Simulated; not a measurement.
# The complex V_C-Si_C in C (Fd-3m) at charge +1, part 2 of 2

Aim: the structure, spin and electronic states of V_C-Si_C in C (Fd-3m) with charge +1. The model is a cell of 128 host atoms with 1 site emptied and Si put on another atom's site.

Plane-wave PAW DFT, PBEsol; relaxation and single points of a defect supercell at fixed charge in a uniform background.

So far. Step 2 (Relaxation, PBEsol): Among the atoms that came to bonding distance: C78–Si54 2.00 Å (from 2.51); C84–Si54 2.00 Å (from 2.51); C85–Si54 1.98 Å (from 2.51).

## Step 3: Single point on the relaxed structure

Level of this step: plane-wave PAW DFT, PBEsol; single point of a charged defect supercell on the structure relaxed with PBEsol; PAW set soft_1.

Defect states can disperse in a cell of this size, so the energy is taken again at a 2×2×2 shifted mesh, on the relaxed structure. This run also reports how far each state near the gap is spread, and the spin density at the nuclei.

The sampling is now a 2×2×2 shifted mesh.

Contents of qp1_M1.point/input.yaml:

```yaml
crystal:
  checkpoint: "../qp1_M1.relax.run"
  host: checkpoint
total_charge: 1
basis:
  ecutwfc: 420
  xc_grid: 2
hamiltonian:
  xc: pbesol
  pseudopotentials: { kind: paw, paw: { folder: soft_1 }, xc_functional: pbe }
kpoints:
  mp_grid: { grid: [2, 2, 2], shift: [0.5, 0.5, 0.5] }
magnetization:
  spin_polarized: true
  initial_magnetization: 1
  spin_locking: { lock_magnetization: hard }
scf:
  occupations: { method: fermi_dirac, width: 0.01 }
  max_iter: 80
output:
  forces: true
  eigenvalues: true
  charged_corrections:
    epsilon: 5.87
    static_epsilon: 5.87
    defect_position: [0.40625, 0.53125, 0.53125]
  eigenstates: { localisation: true }
  populations: true
  efg: {}
checkpoint:
  read: "../qp1_M1.relax.run"
  write: "../qp1_M1.point.run"
  compress: false
  write_wavefunctions: false
  write_every: 100000
```

Launch:

```
dft run input.yaml --threads 4 --pin off --max-ram 15073MiB --backend cpu --events-out ev --progress --plain --runs-dir out
```

Numbers of over 12 decimals in the logs are rounded to 6 here.

Log:

```text
[...]
Warning: at least one further symmetry operation maps every atom of the structure, as the run holds it, onto an atom to within 4.43e-5 (fractional), and is not used: no operation is sought that the atoms, as the run holds them, miss by more than 2.00e-5, [...]
crystal.checkpoint: the structure is that of <dir>, a `relax` run, at its step 8: its result, under pbesol at a charge of 1 e; 127 atoms read, 0 with a starting moment; crystal.structure_sha256 for this input is
[...]
Crystal: 127 atoms, lattice volume = 718.100 Å³
Basis set: ecut = 420 eV, 14163 PW (Γ), exchange–correlation on 144×144×144 points (8 copies of the dense FFT grid, shifted against one another)
Bands: 381, of which v1, the nominal top of the filled ones, is band 254 counted from 1 (253 counted from 0)
Symmetry: 1 space group operations
[...]
k-points: 4 of 8 (time reversal used)
[...]
Stability of the state it starts from, as read at its close in the collinear treatment: not read negative (Ritz values of 1 − χ₀K, real part plus size of imaginary part, from 1.0 to 1.4, by its mixing steps under no symmetry); [...]
Starting moments: Σ|m| = 1 μB on 127 of 127 sites; this step starts from the density that it was given
[...]
iter 1 solved again at ethr=2.35e-5 eV; its pass at ethr=3.10e-3 eV (dr2=1.19e-1 eV) is discarded
[...]
SCF iter   8: F=-31709.914851 eV  HF=-31709.914851 eV  |F-HF|=1.90e-9  |Δ(HF+E_count)|=   1.30e-9  Δρ=3.93e-7 (↑3.93e-7 ↓3.71e-7)  dr2=2.98e-9  dr2_m=4.52e-10  M=1.000 μB ∫|m|=1.075 μB  ethr=7.77e-12  ⟨swp⟩=3.0  Hψ=5813  notcnv=0
SCF 1 converged in 8 iterations: F = -31709.914851 eV  dr2 = 2.98e-9
[...]
SCF converged after 8 iterations
[...]
Magnetization: 1.0000 μB (254.0000 up, 253.0000 down)
Absolute magnetization: 1.0791 μB (∫|ρ↑−ρ↓|, with the PAW one-centre terms)
[...]
Per-site moments (μB) at R_I (Å): [(0.000432227, 0.634105), (0.000310605, 0.634257), (0.00110552, 0.633456), [... 124 left out ...]
Free energy (F): -31709.914851 eV
[...]
Internal energy: -31709.914763 eV  (E = F + TS)
E sigma→0 (E₀):  -31709.914807 eV
Entropy (-TS):   -0.000087 eV (-0.001 meV/atom)
Fermi energy:    13.641543 (↑ 13.702612, ↓ 13.369970) eV
[...]
--- Forces (eV/Å), atoms counted from 1 ---
  atom   1  C     -0.01250532     0.04032522     0.03984625
  atom   2  C      0.02581757    -0.03127836    -0.03228285
  [... 50 atoms left out ...]
  atom  53  C     -0.09527702    -0.11056479    -0.11187900
  atom  54  Si     0.00744199     0.00381650     0.00140430
  atom  55  C     -0.34203093     0.00437000     0.03430230
  [... 4 atoms left out ...]
  atom  60  C      0.18348308     0.01532350    -0.02392572
  atom  61  C     -0.33983837     0.03410871     0.00170223
  [... 16 atoms left out ...]
  atom  78  C      0.34650593    -0.03897120     0.01258110
  atom  79  C     -0.18043700    -0.02310734     0.04531654
  [... 4 atoms left out ...]
  atom  84  C      0.34021263     0.00962127    -0.04249829
  atom  85  C      0.11973310     0.12495228     0.11612875
  [... 4 atoms left out ...]
  atom  90  C     -0.17833194     0.03579946    -0.02159831
  [... 37 atoms left out ...]
  max |Σ_I F_I| component: 6.82e-6 eV/Å
--- PAW observables at the nuclei: V_zz in 10²¹ V/m², potentials from the cell's mean, atoms counted from 1 ---
  [... 104 lines on atoms farther from the defect left out ...]
  atom  53  C  V_zz =    -0.492834   η = 0.1122   by run symmetry: allowed
            electrostatic potential = -419.654299 V   contact ρ = 860.529922 e/Å³   contact ρ_s (e/Å³): all electrons +0.212383, valence +0.316853
  atom  54  Si V_zz =    +1.259755   η = 0.3593   by run symmetry: allowed
[...]
atom  55  C  V_zz =    -0.178752   η = 0.4886   by run symmetry: allowed
[...]
atom  60  C  V_zz =    +0.293694   η = 0.8715   by run symmetry: allowed
[...]
atom  61  C  V_zz =    -0.178826   η = 0.4796   by run symmetry: allowed
[...]
atom  78  C  V_zz =    -0.183842   η = 0.4431   by run symmetry: allowed
[...]
atom  79  C  V_zz =    +0.289438   η = 0.8860   by run symmetry: allowed
[...]
atom  84  C  V_zz =    -0.183042   η = 0.4383   by run symmetry: allowed
[...]
atom  85  C  V_zz =    -0.495077   η = 0.1077   by run symmetry: allowed
[...]
atom  90  C  V_zz =    +0.290296   η = 0.8762   by run symmetry: allowed
[...]
--- Charged-cell corrections in eV (Makov–Payne, q = +1.000 e, ε = 5.870) ---
[...]
E_corr1          = +0.395605  (monopole, q²α_M/2εL)
[...]
--- Band table (eV; the first three rows and the last of 8) ---
[...]
[... further k-points left out ...]
--- Löwdin populations: 127 sites ---
  site symbol       q [e]    m [muB]
     0      C      3.9808     0.0007
     1      C      3.9810     0.0004
  [... 50 atoms left out ...]
    52      C      4.1372     0.1402
    53     Si      3.1722    -0.0279
    54      C      4.1214     0.1044
  [... 4 atoms left out ...]
    59      C      3.9736     0.0008
    60      C      4.1214     0.1045
  [... 16 atoms left out ...]
    77      C      4.1216     0.1042
    78      C      3.9736     0.0007
  [... 4 atoms left out ...]
    83      C      4.1216     0.1041
    84      C      4.1374     0.1399
  [... 4 atoms left out ...]
    89      C      3.9736     0.0007
  [... 37 atoms left out ...]
  spilling = 0.003369 (of n_electrons = 507.000000)
```

Run time: 4.7 min. Hardware: 4 threads of Arm Neoverse V2, shared host; peak memory 5.6 GiB; 17 min of CPU time.

Under PBEsol at a 2×2×2 shifted mesh the largest force component on this structure is 0.35 eV/Å, so it isn't at rest in these settings.

From eigenstates.tsv, first k-point; energies on the run's zero. The participation number counts the atoms that a state is spread over, of 127; bands count from 0.

```
spin  band  energy (eV)  occupation  participation  largest share on  share
down   247       12.130        1.00          103.8                C2   0.02
down   248       12.261        1.00           87.1              Si54   0.04
down   249       12.522        1.00           33.0              Si54   0.09
down   250       12.648        1.00           87.8               C53   0.04
down   251       12.928        1.00           91.0               C55   0.03
down   252       13.092        1.00          118.0               C53   0.01
down   253       13.844        0.00           17.5               C53   0.15
down   254       14.243        0.00           20.7               C55   0.10
down   255       18.029        0.00          121.0              Si54   0.02
down   256       18.075        0.00          121.3              Si54   0.02
down   257       18.082        0.00          121.8               C95   0.01
  up   248       12.214        1.00          102.0              Si54   0.03
  up   249       12.429        1.00           36.6              Si54   0.08
  up   250       12.591        1.00           93.6               C53   0.04
  up   251       12.882        1.00           86.6               C55   0.03
  up   252       13.072        1.00          117.1               C53   0.02
  up   253       13.636        1.00           21.5               C53   0.13
  up   254       14.092        0.00           24.2               C55   0.09
  up   255       18.016        0.00          120.2              Si54   0.02
  up   256       18.066        0.00          120.7              Si54   0.02
  up   257       18.074        0.00          122.1               C95   0.01
  up   258       18.111        0.00          115.8               C43   0.01
```

Under PBEsol at the first k-point of a 2×2×2 shifted mesh, the highest filled state is spin up, spread over 21 of 127 atoms, and the lowest empty one, 0.21 eV above it, is spin down, spread over 18 of 127 atoms.

Löwdin populations of the atoms near the centre, and their excess over far atoms of the same element, which can also hold differences between inequivalent host sites (the log counts sites from 0):

```
atom  distance from the centre (Å)  electrons  excess
Si54                          0.00      3.172       -
 C85                          1.98      4.137   0.157
 C53                          1.98      4.137   0.157
 C84                          2.00      4.122   0.142
 C78                          2.00      4.122   0.142
 C61                          2.00      4.121   0.141
 C55                          2.01      4.121   0.141
 C90                          2.66      3.974  -0.006
```

The largest moments in the atoms' spheres: C53 0.06, C85 0.06, C61 0.05, C55 0.05, C78 0.05, C84 0.05 μB.

Isotropic hyperfine couplings from the contact spin densities (Fermi contact term with core polarisation, no dipolar part), the largest:

```csv
atom,isotope,distance from the centre (Å),contact spin density (e/Å³),A (MHz)
Si54,29Si,0.00,-0.341,44.9
C85,13C,1.98,0.213,35.5
C53,13C,1.98,0.212,35.4
C61,13C,2.00,0.169,28.1
C55,13C,2.01,0.169,28.1
C84,13C,2.00,0.168,28.0
C78,13C,2.00,0.168,28.0
C35,13C,4.07,0.0382,6.4
C41,13C,4.07,0.0382,6.4
C89,13C,4.07,0.0381,6.3
```

From the caveats of place-levels on the PBEsol run of this state at a 2×2×2 shifted mesh, each cut to its opening words:

- charge +1 (1 μB): it parts from the run at its places by a charge that spreads by about 1.7 Å along one vector (1.4 Å or more is wide), by its potential at epsilon 5.87, taken [...]

## Step 4: Results

| Property | Result |
| --- | --- |
| charge | +1 |
| total moment | 1.00 μB, locked in the input |
| energy gained in the first finished relaxation of this state as set up | 11.89 eV, from the randomly displaced start |
| largest displacement from the ideal sites | 0.76 Å |
| atoms nearest to the centre | Si 0.00, C 1.98, C 1.98, C 2.00, C 2.00, C 2.00, C 2.01 Å |
| correction by place-levels, image charge and alignment (PBEsol) | 0.24 eV |
| highest filled state at the first k-point | spin up, spread over 21 of 127 atoms |
| lowest empty state at the first k-point | 0.21 eV above it, spin down, spread over 18 of 127 atoms |

**Reading.** At charge +1 the cell relaxes by 11.89 eV from its start (a figure that depends in part on that start) in its first finished relaxation; after the last one (PBEsol) atoms stand up to 0.76 Å from the ideal sites; at the first k-point the highest filled state is spread over 21 of 127 atoms and the lowest empty one lies 0.21 eV above it. place-levels (PBEsol) holds charge +1 at 1 μB, and puts (+1/0) at 0.05 eV above the valence top, with a gap of 4.02 eV. The energy fell by 11.887 eV from the randomly displaced start; against the sites as typed, Si54 ends farthest off, by 0.76 Å, once the mean shift is taken out. Against a neutral run at the same places, place-levels reads the difference in charge as wide (1.72 Å where it is widest against the cell, wide from 1.42 Å); the carrier so read can be that of either run. Keep in mind: PBEsol makes the gap too small and tends to spread out bound carriers; force components of up to 0.35 eV/Å remain in a run at the final settings.

[Logs are printed without paths, hosts, clocks, repeated set-up lines and the standing remarks that a program may print on its own settings, such as how far it seeks lower states.]

[Hosts, paths, dates, database ids (printed as entryN), source tags and the programs' standing remarks are cut or masked in the printed files.]

[A defect's name tells the site on which it was built; relaxed atoms can leave that site.]

[For some hosts the program warned that the k-mesh of the response run may be too coarse for force constants and the static dielectric constant; such warnings are not shown here.]
